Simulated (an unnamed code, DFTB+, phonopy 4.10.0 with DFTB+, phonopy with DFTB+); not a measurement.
# CaC2 (R-3m): a ladder of cost for phonons, part 3 of 4

What does a cheap method lose on the vibrations of CaC2 (R-3m)?

unnamed code; DFT PBEsol, scalar-relativistic, plane waves, PAW (first level; the others are named where they enter).

So far, highest frequency (cm⁻¹): step 5 (reference phonons by linear response) 1909.

**8. Force constants by phonopy, DFTB+ GFN1-xTB**

Level of this step: GFN1-xTB tight binding, periodic (phonopy 4.10.0 with DFTB+).

Forces over shifts give the constants, symmetry fills in the rest, and the drift of the forces is removed so that the acoustic modes vanish at Γ. Only wavevectors that fit the supercell are exact.

The input, phonons.py:

```python
import numpy as np
import phonopy

ph = phonopy.load('phonopy_disp.yaml', produce_fc=False, is_nac=False)
f = np.load('forces.npy')
ph.forces = f - f.mean(axis=1, keepdims=True)
ph.produce_force_constants()
ph.symmetrize_force_constants()
ph.run_mesh([3, 3, 3], is_gamma_center=True)
m = ph.get_mesh_dict()
for q, w, x in zip(m['qpoints'], m['weights'], m['frequencies']):
    print('q', np.round(q, 4), 'weight', w, 'THz', np.round(x, 3))
ph.run_mesh([15, 15, 15], is_gamma_center=True)
ph.run_thermal_properties(temperatures=[100, 300], cutoff_frequency=0.05)
for t, F, S, C in zip(*ph.thermal_properties.thermal_properties):
    print(f'T {t:.0f} K  F {F:.3f} kJ/mol  S {S:.3f} J/K/mol  Cv {C:.3f} J/K/mol')
```

Launch:

```sh
$ python phonons.py
```

The log of the run:

```text
<dir> DeprecationWarning: get_mesh_dict() is deprecated. Use the mesh property to access the Mesh result object; its qpoints, weights, frequencies, eigenvectors, and group_velocities attributes replace the dict keys.
  m = ph.get_mesh_dict()
q [0. 0. 0.] weight 1 THz [ 0.     0.     0.     8.767  8.767  9.193  9.193 10.676 58.801]
q [0.3333 0.     0.    ] weight 6 THz [ 3.154  4.814  6.157  7.596  8.094  9.255  9.725  9.942 58.738]
q [0.3333 0.3333 0.    ] weight 6 THz [ 3.708  5.465  6.279  8.255  8.336  8.684  9.835  9.905 58.676]
q [-0.3333  0.3333  0.    ] weight 6 THz [ 2.969  4.285  5.553  8.23   8.713  9.417  9.89  10.201 58.678]
q [0.3333 0.3333 0.3333] weight 2 THz [ 3.995  3.995  7.165  7.165  7.455  9.142  9.142 10.089 58.646]
q [0.6667 0.3333 0.3333] weight 6 THz [ 3.628  3.772  5.536  7.633  9.232  9.354  9.708 10.211 58.632]
T 100 K  F 23.078 kJ/mol  S 13.930 J/K/mol  Cv 27.471 J/K/mol
T 300 K  F 14.949 kJ/mol  S 63.993 J/K/mol  Cv 58.804 J/K/mol
```

Worked out from the results:

```
share of modes beyond 3i cm⁻¹ on the dense interpolated mesh       : 0
mean frequency                                                     : 436.5 cm⁻¹
Debye temperature (second moment)                                  : 1294 K
logarithmic mean frequency                                         : 292 cm⁻¹
lowest frequency on the path                                       : 0 cm⁻¹
highest optical zone-centre mode (no LO-TO term)                   : 1961 cm⁻¹
lowest optical zone-centre mode                                    : 292.4 cm⁻¹
lowest mode on the q mesh (acoustic ones at the zone centre apart) : 99.04 cm⁻¹
zero-point energy per atom                                         : 81.19 meV
heat capacity at 300 K                                             : 19.60 J/(mol atoms K)
vibrational entropy at 300 K                                       : 21.41 J/(mol atoms K)
```

No LO-TO term; unit eigenvectors of the mass-weighted matrix. The modes at Γ (shares of kinetic energy by element, %):

```csv
mode,frequency (cm⁻¹),Ca %,C %
1,0.0,63,37
2,0.0,63,37
3,0.0,63,37
4,292.4,0,100
5,292.4,0,100
6,306.6,37,63
7,306.6,37,63
8,356.1,37,63
9,1961.4,0,100
```

Frequencies (cm⁻¹) at each irreducible wavevector; negative means imaginary. Frequencies by wavevector:

```csv
q (fractions),star,mode 1,mode 2,mode 3,mode 4,mode 5,mode 6,mode 7,mode 8,mode 9
0 0 0,1,0,0,0,292.4,292.4,306.6,306.6,356.1,1961
0.3333 0 0,6,105.2,160.6,205.4,253.4,270,308.7,324.4,331.6,1959
0.3333 0.3333 0,6,123.7,182.3,209.5,275.3,278.1,289.7,328.1,330.4,1957
-0.3333 0.3333 0,6,99.04,142.9,185.2,274.5,290.6,314.1,329.9,340.3,1957
0.3333 0.3333 0.3333,2,133.2,133.2,239,239,248.7,305,305,336.5,1956
0.6667 0.3333 0.3333,6,121,125.8,184.7,254.6,307.9,312,323.8,340.6,1956
```

Phonopy, no LO-TO term. The phonon branches at the labelled points (cm⁻¹):

```csv
point,branch 1,branch 2,branch 3,branch 4,branch 5,branch 6,branch 7,branch 8,branch 9
Γ,0,0,0,292,292,307,307,356,1961
halfway,112,112,238,248,248,312,312,322,1958
T,132,132,260,267,267,274,274,348,1955
halfway,131,154,170,277,279,284,327,350,1955
H2,137,140,216,256,289,309,325,340,1957
jump to H0,137,140,216,256,289,309,325,340,1957
halfway,130,145,180,282,305,306,308,331,1958
L,121,128,234,242,257,319,330,335,1959
halfway,82,120,204,264,275,297,330,334,1960
Γ,0,0,0,292,292,307,307,356,1961
halfway,64,173,190,263,288,301,311,343,1960
S0,79,145,190,278,298,310,324,347,1957
jump to S2,79,145,190,278,298,310,324,347,1957
halfway,89,164,185,270,293,312,314,368,1956
F,143,168,172,232,307,312,312,378,1956
halfway,121,166,222,254,267,298,314,336,1959
Γ,0,0,0,292,292,307,307,356,1961
```

The phonon branches as a text plot (rows in cm⁻¹; labels by their first letter):

```
   1921 |********************************************************
   1839 |
   1757 |
   1675 |
   1594 |
   1512 |
   1430 |
   1348 |
   1267 |
   1185 |
   1103 |
   1022 |
    940 |
    858 |
    776 |
    695 |
    613 |
    531 |
    449 |
    368 |*** ****************************************************
    286 |********************************************************
    204 |  ****  ********************      *******************
    123 | * ***************************   ***  *****************
     41 |***                        ***********   ***          **
         Γ      T      H|H     L        Γ        S|S   F        Γ
```

The phonon density of states has structure finer than the step of the table below, so its rows give means over 50 cm⁻¹, whole bins alone (the curve runs from -10 to 2030 cm⁻¹). Peaks (cm⁻¹: height): C 310.8: 0.0411, 1953.2: 0.0261; Ca 169.6: 0.0197, 310.8: 0.0115.

Phonopy on the run's constants, 17x17x17 mesh, Gaussian sigma 14.6 cm-1. Phonon density of states against wavenumber; means over each step; values in 1/cm⁻¹/cell:

```csv
wavenumber (cm⁻¹),C,Ca
50,8.6e-4,0.00135
100,0.00464,0.00802
150,0.00773,0.0174
200,0.00499,0.0140
250,0.0204,0.00391
300,0.0395,0.00955
350,0.0209,0.00537
400,8.8e-4,2.4e-4
450,2.6e-7,1.3e-7
500,0,0
550,0,0
600,0,0
650,0,0
700,0,0
750,0,0
800,0,0
850,0,0
900,0,0
950,0,0
1000,0,0
1050,0,0
1100,0,0
1150,0,0
1200,0,0
1250,0,0
1300,0,0
1350,0,0
1400,0,0
1450,0,0
1500,0,0
1550,0,0
1600,0,0
1650,0,0
1700,0,0
1750,0,0
1800,0,0
1850,0,0
1900,4.5e-4,0
1950,0.0166,0
2000,0.00294,0
```

Harmonic thermodynamic functions per atom, summed over the density of states scaled to three modes an atom; melting is ignored. Thermodynamic functions:

```csv
T (K),F_vib (meV/atom),S (J/mol-atom/K),C_V (J/mol-atom/K)
0,81.19,0,0
50,81.07,0.942,2.547
100,79.69,4.723,9.172
200,69.93,13.95,16.95
300,51.44,21.41,19.6
400,26.12,27.23,20.77
500,-4.62,31.94,21.5
600,-39.84,35.91,22.04
700,-78.88,39.34,22.49
800,-121.3,42.37,22.85
900,-166.6,45.08,23.16
1000,-214.6,47.53,23.4
```

The top of the spectrum, reached at another wavevector, goes from 1909 cm⁻¹ in the first level to 1961 cm⁻¹ in the same cell, which was relaxed with PBEsol and not with GFN1-xTB. The imaginary modes of the first level are gone.

**9. The two compared: unnamed-code PBEsol and DFTB+ GFN1-xTB**

Modes are matched by rank at each shared wavevector, so modes of unlike symmetry can be paired where their order differs.

Worked out from the results:

- root-mean-square difference: 75.77 cm⁻¹
- largest difference: 237.1 cm⁻¹

The 12 of 51 modes that differ most. Frequencies side by side:

```csv
q (reciprocal lattice),mode,unnamed-code PBEsol (cm⁻¹),DFTB+ GFN1-xTB (cm⁻¹)
0 0 0,4,229.1,292.4
0 0 0,6,248.3,306.6
0 0 0,8,272.1,356.1
0 0 0.3333,1,-97.72,105.2
0 0.3333 0.3333,2,99.12,182.3
0 0.3333 0.3333,4,186.3,275.3
0 0.3333 -0.3333,1,-101.2,99.04
0 0.3333 -0.3333,6,249.7,314.1
0.3333 0.3333 0.3333,1,-103.8,133.2
0.3333 0.3333 0.3333,2,-103.8,133.2
0.3333 0.3333 -0.3333,1,49.67,121
0.3333 0.3333 -0.3333,5,248.2,307.9
```

Differences on the mesh leave out the acoustic modes at Γ and count each listed wavevector once.

The largest difference on the solved modes is 237.1 cm⁻¹, 12 % of the first level's highest frequency, between 104i and 133 cm⁻¹ as paired by rank.

**10. Relaxing the cell, DFTB+ GFN1-xTB**

A level has its own equilibrium cell, which is sought here; levels that aren't relaxed below take the first one's cell. 

The input, relax.py:

```python
import os
import numpy as np
from ase.io import read, write
from ase.units import Rydberg
from ase.calculators.dftb import Dftb
from ase.constraints import FixSymmetry
from ase.optimize import BFGS
from ase.filters import FrechetCellFilter

def calculator(label):
    return Dftb(label=label, directory=label, kpts={'size': (6, 6, 6), 'gamma': True}, Hamiltonian_='xTB', Hamiltonian_Method='GFN1-xTB', Hamiltonian_SCCTolerance=1e-8, Hamiltonian_MaxSCCIterations=200, Hamiltonian_Filling='Fermi { Temperature [K] = 300 }', Hamiltonian_Mixer='Broyden { MixingParameter = 0.1 }')

atoms = read('POSCAR')
atoms.set_constraint(FixSymmetry(atoms))
atoms.calc = calculator('relax')
opt = BFGS(FrechetCellFilter(atoms), trajectory='relax.traj')
if not opt.run(fmax=0.002, steps=60):
    raise RuntimeError('relaxation not converged')
print('cell', atoms.cell.cellpar().round(4), 'volume per atom', round(atoms.get_volume() / len(atoms), 4))
atoms.set_constraint()
if not os.environ.get('OMPI_COMM_WORLD_RANK', '0').strip('0'):
    write('POSCAR_relaxed', atoms, format='vasp', direct=True, parallel=False)
```

The input, POSCAR:

```
Ca C 
 1.0000000000000000
     1.9121173386321637    1.1039614601814303    3.8947761208000000
    -1.9121173386321637    1.1039614601814303    3.8947761208000000
     0.0000000000000000   -2.2079229203628610    3.8947761208000000
 Ca  C  
   1   2
Direct
  0.0000000000000000 -0.0000000000000000 -0.0000000000000000
  0.5536127910000000  0.5536127909999998  0.5536127909999998
  0.4463872090000000  0.4463872089999999  0.4463872089999999
```

Launch:

```sh
$ OMP_NUM_THREADS=2 python relax.py
```

The log of the run:

```text
[clock times left out]
Step          Energy          fmax
BFGS:    0     -131.301520        0.795060
BFGS:    1     -131.321231        0.671254
BFGS:    2     -131.355650        0.352630
[...]
BFGS:    7     -131.360135        0.002532
BFGS:    8     -131.360135        0.000066
cell [ 4.5089  4.5089  4.5089 51.4002 51.4002 51.4002] volume per atom 17.2304
```

The steps of the relaxation:

```csv
step,energy less that of the first step (eV),largest force (eV/Å),volume (Å³)
1,0.0000,0.1286,49.33
2,-0.0197,0.0778,49.82
3,-0.0541,0.1185,52.06
4,-0.0555,0.3009,51.72
5,-0.0564,0.0625,51.53
6,-0.0573,0.0503,51.61
7,-0.0586,0.0057,51.69
8,-0.0586,0.0010,51.69
9,-0.0586,0.0000,51.69
```

```csv
"conventional cell, symmetrised",before,after,change
a (Å),3.824,3.911,+2.3 %
b (Å),3.824,3.911,+2.3 %
c (Å),11.684,11.709,+0.2 %
volume (Å³/atom),16.44,17.23,+4.8 %
```

Final coordinates:

```xyz
3
Lattice="1.9553 1.1289 3.9029 -1.9553 1.1289 3.9029 0.0000 -2.2578 3.9029" Properties=species:S:1:pos:R:3 pbc="T T T"
Ca    0.0000    0.0000    0.0000
C     0.0000    0.0000    6.4784
C     0.0000    0.0000    5.2302
```

Numbers from this step:

```
volume per atom : 17.23 Å³
```

Its volume is 4.8 % above that of the first level.

**11. Forces on displaced supercells, DFTB+ GFN1-xTB (own cell)**

The input, forces.py:

```python
import os
import numpy as np
from ase.io import read, write
from ase.units import Rydberg
from ase.calculators.dftb import Dftb
from glob import glob

def calculator(label):
    return Dftb(label=label, directory=label, kpts={'size': (2, 2, 2), 'gamma': True}, Hamiltonian_='xTB', Hamiltonian_Method='GFN1-xTB', Hamiltonian_SCCTolerance=1e-8, Hamiltonian_MaxSCCIterations=200, Hamiltonian_Filling='Fermi { Temperature [K] = 300 }', Hamiltonian_Mixer='Broyden { MixingParameter = 0.1 }')

forces = []
for name in sorted(glob('POSCAR-*')):
    atoms = read(name, format='vasp')
    atoms.calc = calculator(name.replace('POSCAR', 'disp'))
    forces.append(atoms.get_forces())
    print(name, 'energy', round(atoms.get_potential_energy(), 6), 'eV  largest force', round(float(abs(forces[-1]).max()), 5), 'eV/A', flush=True)
np.save('forces.npy', np.array(forces))
```

The input, POSCAR:

```
Ca C 
 1.0000000000000000
     1.9553335093122328    1.1289123112902466    3.9028732048208616
    -1.9553335093122330    1.1289123112902466    3.9028732048208616
     0.0000000000000000   -2.2578246725804925    3.9028731903582812
 Ca  C  
   1   2
Direct
  0.0000000000000000 -0.0000000000000000 -0.0000000000000000
  0.5532997000000002  0.5532996999999999  0.5532996999999998
  0.4467003000000001  0.4467002999999999  0.4467002999999999
```

The input, displace.py:

```python
import phonopy
from phonopy.interface.calculator import read_crystal_structure, write_supercells_with_displacements
cell, info = read_crystal_structure('POSCAR', interface_mode='vasp')
ph = phonopy.Phonopy(cell, supercell_matrix=[3, 3, 3], primitive_matrix='P')
ph.generate_displacements(distance=0.03)
write_supercells_with_displacements('vasp', ph.supercell, ph.supercells_with_displacements)
ph.save('phonopy_disp.yaml')
print(len(ph.supercells_with_displacements), 'displaced supercells of', len(ph.supercell), 'atoms')
```

Launch:

```sh
$ python displace.py
$ OMP_NUM_THREADS=2 python forces.py
```

The log of the run:

```text
POSCAR-001 energy -3546.719978 eV  largest force 0.21985 eV/A
POSCAR-002 energy -3546.694739 eV  largest force 2.13458 eV/A
POSCAR-003 energy -3546.692107 eV  largest force 2.46622 eV/A
```

The largest force components lie between 0.22 and 2.5 eV/Å.

**12. From forces to phonons, DFTB+ GFN1-xTB (own cell)**

phonons.py is that of step 8.

Launch:

```sh
$ python phonons.py
```

The log of the run:

```text
<dir> DeprecationWarning: get_mesh_dict() is deprecated. Use the mesh property to access the Mesh result object; its qpoints, weights, frequencies, eigenvectors, and group_velocities attributes replace the dict keys.
  m = ph.get_mesh_dict()
q [0. 0. 0.] weight 1 THz [ 0.     0.     0.     8.623  8.623  9.738  9.738 11.387 59.36 ]
q [0.3333 0.     0.    ] weight 6 THz [ 3.031  4.81   6.538  7.948  8.076  9.827 10.066 10.409 59.3  ]
q [0.3333 0.3333 0.    ] weight 6 THz [ 2.715  5.001  6.52   8.685  8.801  9.137  9.831 10.426 59.258]
q [-0.3333  0.3333  0.    ] weight 6 THz [ 3.21   3.992  5.421  8.434  8.95   9.708 10.206 10.681 59.252]
q [0.3333 0.3333 0.3333] weight 2 THz [ 3.1    3.1    7.424  7.424  7.598  9.742  9.742 10.251 59.226]
q [0.6667 0.3333 0.3333] weight 6 THz [ 3.34   3.405  5.873  7.411  9.36   9.94   9.971 10.566 59.218]
T 100 K  F 23.399 kJ/mol  S 14.378 J/K/mol  Cv 27.008 J/K/mol
T 300 K  F 15.263 kJ/mol  S 63.777 J/K/mol  Cv 58.421 J/K/mol
```

Worked out from the results:

| Item | Value |
| --- | --- |
| mean frequency | 443 cm⁻¹ |
| Debye temperature (second moment) | 1310 K |
| logarithmic mean frequency | 294.1 cm⁻¹ |
| highest optical zone-centre mode (no LO-TO term) | 1980 cm⁻¹ |
| lowest optical zone-centre mode | 287.6 cm⁻¹ |
| lowest mode on the q mesh (acoustic ones at the zone centre apart) | 90.58 cm⁻¹ |
| zero-point energy per atom | 82.39 meV |
| heat capacity at 300 K | 19.47 J/(mol atoms K) |
| vibrational entropy at 300 K | 21.35 J/(mol atoms K) |

No LO-TO term; unit eigenvectors of the mass-weighted matrix. Modes at Γ, with each element's share of the kinetic energy:

```csv
mode,frequency (cm⁻¹),Ca %,C %
1,0.0,63,37
2,0.0,63,37
3,0.0,63,37
4,287.6,0,100
5,287.6,0,100
6,324.8,37,63
7,324.8,37,63
8,379.8,37,63
9,1980.0,0,100
```

Frequencies (cm⁻¹) at each irreducible wavevector; negative means imaginary. Frequencies by wavevector:

```csv
q (fractions),star,mode 1,mode 2,mode 3,mode 4,mode 5,mode 6,mode 7,mode 8,mode 9
0 0 0,1,0,0,0,287.6,287.6,324.8,324.8,379.8,1980
0.3333 0 0,6,101.1,160.4,218.1,265.1,269.4,327.8,335.8,347.2,1978
0.3333 0.3333 0,6,90.58,166.8,217.5,289.7,293.6,304.8,327.9,347.8,1977
-0.3333 0.3333 0,6,107.1,133.2,180.8,281.3,298.5,323.8,340.4,356.3,1976
0.3333 0.3333 0.3333,2,103.4,103.4,247.6,247.6,253.4,324.9,324.9,341.9,1976
0.6667 0.3333 0.3333,6,111.4,113.6,195.9,247.2,312.2,331.6,332.6,352.4,1975
```

Phonopy, no LO-TO term. The phonon branches at the labelled points (cm⁻¹):

```csv
point,branch 1,branch 2,branch 3,branch 4,branch 5,branch 6,branch 7,branch 8,branch 9
Γ,0,0,0,288,288,325,325,380,1980
halfway,100,100,242,248,248,331,331,334,1977
T,77,77,260,282,282,298,298,352,1975
halfway,129,138,162,268,292,301,340,363,1975
H2,128,132,218,272,293,318,329,355,1976
jump to H0,128,132,218,272,293,318,329,355,1976
halfway,108,143,175,290,315,328,331,337,1977
L,89,119,236,258,290,334,340,344,1977
halfway,81,126,209,272,286,312,335,353,1979
Γ,0,0,0,288,288,325,325,380,1980
halfway,70,176,195,282,300,311,315,359,1978
S0,83,129,184,288,310,322,331,359,1976
jump to S2,83,129,184,288,310,322,331,359,1976
halfway,84,140,166,274,307,321,334,379,1976
F,134,139,155,229,308,334,336,391,1976
halfway,100,165,227,269,282,316,323,341,1978
Γ,0,0,0,288,288,325,325,380,1980
```

The phonon branches as a text plot (rows in cm⁻¹; labels by their first letter):

```
   1939 |********************************************************
   1856 |
   1774 |
   1691 |
   1609 |
   1526 |
   1444 |
   1361 |
   1279 |
   1196 |
   1114 |
   1031 |
    949 |
    866 |
    784 |
    701 |
    619 |
    536 |
    454 |
    371 |********************************************************
    289 |********************************************************
    206 |  ***   *** ****************      ********** ********
    124 | * **** **********************   ***  *****************
     41 |***    *                  ************    **          **
         Γ      T      H|H     L        Γ        S|S   F        Γ
```

The phonon density of states has structure finer than the step of the table below, so its rows give means over 50 cm⁻¹, whole bins alone (the curve runs from -10 to 2049 cm⁻¹). Peaks (cm⁻¹: height): C 132.5: 0.00791, 326.8: 0.0383, 1971.7: 0.0256; Ca 171.3: 0.0157, 326.8: 0.0129.

Phonopy on the run's constants, 17x17x17 mesh, Gaussian sigma 14.7 cm-1. The phonon density of states by wavenumber; means over each step; values in 1/cm⁻¹/cell:

```csv
wavenumber (cm⁻¹),C,Ca
50,0.00115,0.00177
100,0.00629,0.0101
150,0.00745,0.0149
200,0.00481,0.0120
250,0.0149,0.00326
300,0.0350,0.00823
350,0.0272,0.00872
400,0.00308,9.5e-4
450,6.7e-6,1.6e-6
500,0,0
550,0,0
600,0,0
650,0,0
700,0,0
750,0,0
800,0,0
850,0,0
900,0,0
950,0,0
1000,0,0
1050,0,0
1100,0,0
1150,0,0
1200,0,0
1250,0,0
1300,0,0
1350,0,0
1400,0,0
1450,0,0
1500,0,0
1550,0,0
1600,0,0
1650,0,0
1700,0,0
1750,0,0
1800,0,0
1850,0,0
1900,2.0e-5,0
1950,0.00912,0
2000,0.0108,0
```

Harmonic thermodynamic functions per atom, summed over the density of states scaled to three modes an atom; melting is ignored. Thermodynamic functions:

```csv
T (K),F_vib (meV/atom),S (J/mol-atom/K),C_V (J/mol-atom/K)
0,82.39,0,0
50,82.25,1.075,2.731
100,80.78,4.879,9.018
200,70.95,13.96,16.75
300,52.49,21.35,19.47
400,27.25,27.13,20.69
500,-3.38,31.83,21.43
600,-38.47,35.79,21.99
700,-77.39,39.22,22.44
800,-119.6,42.24,22.82
900,-164.8,44.95,23.12
1000,-212.7,47.39,23.37
```

The top of the spectrum, reached at another wavevector, goes from 1909 cm⁻¹ in the first level to 1980 cm⁻¹, in a cell 4.8 % larger. The imaginary modes of the first level are gone.

**13. The two compared: unnamed-code PBEsol and DFTB+ GFN1-xTB (own cell)**

Modes are paired by rank here, not by symmetry.

Worked out from the results:

| Quantity | Value |
| --- | --- |
| root-mean-square difference | 77.5 cm⁻¹ |
| largest difference | 208.3 cm⁻¹ |

The 12 of 51 modes that differ most. Frequencies side by side:

```csv
q (reciprocal lattice),mode,unnamed-code PBEsol (cm⁻¹),DFTB+ GFN1-xTB (own cell) (cm⁻¹)
0 0 0,6,248.3,324.8
0 0 0,8,272.1,379.8
0 0 0,9,1907,1980
0 0 0.3333,1,-97.72,101.1
0 0 0.3333,7,267.1,335.8
0 0 0.3333,9,1908,1978
0 0.3333 0.3333,4,186.3,289.7
0 0.3333 0.3333,9,1908,1977
0 0.3333 -0.3333,1,-101.2,107.1
0 0.3333 -0.3333,6,249.7,323.8
0.3333 0.3333 0.3333,1,-103.8,103.4
0.3333 0.3333 0.3333,2,-103.8,103.4
```

Differences on the mesh leave out the acoustic modes at Γ and count each listed wavevector once.

The largest difference on the solved modes is 208.3 cm⁻¹, 11 % of the first level's highest frequency, between 101i and 107 cm⁻¹ as paired by rank.

(Part 3 of 4 ends here.)

[Host names and launcher messages were left out of these logs when they were recorded.]

[Logs are printed without paths, hosts, clocks, repeated set-up lines and the standing remarks that a program may print on its own settings, such as how far it seeks lower states.]

[Hosts, paths, dates, database ids (printed as entryN), source tags and the programs' standing remarks are cut or masked in the printed files.]
